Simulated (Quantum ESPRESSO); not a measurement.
# BAs: pressure against volume, fitted and tested on a withheld row

System: BAs, 1 B and 1 As in the cell, space group F-43m. From the study “BAs (F-43m): pressure coefficients of the zone-centre modes”.

Method: DFT LDA, scalar-relativistic, plane waves, GBRV ultrasoft pseudopotentials (Quantum ESPRESSO 7.5). Settings shared by all rows: cutoff 50 Ry, 8×8×8 k-mesh, fixed occupations, SCF threshold 1.00e-12 Ry.

Each row is one run; the cell is scaled evenly and the fractional positions agree within 0.0002.

Computed values, one withheld (times on 4 MPI ranks of Arm Neoverse V2, shared host):

| volume (Å³/atom) | pressure (GPa) | time |
| --- | --- | --- |
| 11.993 | 20.08 | 2.5 s |
| 12.216 | 16.07 | 2.5 s |
| 12.46 | 12.07 | 2.3 s |
| 12.729 | 8.07 | 3.7 s |
| 13.03 | 4.06 | 3 s |
| 13.369 | ? | 2.8 s |
| 13.759 | -3.94 | 2.8 s |

Fit the rows given and predict the pressure at volume = 13.369 Å³/atom.

**Law.** The bulk modulus is B = −dP/d ln V, and it changes with volume, so the pressure is fitted as a parabola in u = ln(V/12.729). In symbols, P = c0 + c1 u + c2 u², with pressure in GPa.

**Fit.** Least squares on 6 rows gives c0 = 8.0714, c1 = -180.875 and c2 = 342.04.

| volume (Å³/atom) | u | computed | fit | computed − fit |
| --- | --- | --- | --- | --- |
| 11.993 | -0.05956 | 20.08 | 20.058 | 0.022 |
| 12.216 | -0.041136 | 16.07 | 16.091 | -0.021 |
| 12.46 | -0.021359 | 12.07 | 12.091 | -0.021 |
| 12.729 | 0 | 8.07 | 8.071 | -0.001 |
| 13.03 | 0.023372 | 4.06 | 4.031 | 0.029 |
| 13.759 | 0.07781 | -3.94 | -3.932 | -0.008 |

At V = 12.729, where u = 0, the slope gives B = −dP/d ln V = 181 GPa. The fit crosses zero pressure at u = 0.0492, V = 13.37 Å³/atom.

**Prediction.** At volume = 13.369 Å³/atom, u = 0.049056, so the law predicts 0.022 GPa. The computed value is 0.06 GPa, 0.038 above the prediction. The row lies between fitted rows, so this is an interpolation. The miss is 2 times the rms residual of the fit, 0.020.

[Hosts, paths, dates, database ids (printed as entryN), source tags and the programs' standing remarks are cut or masked in the printed files.]
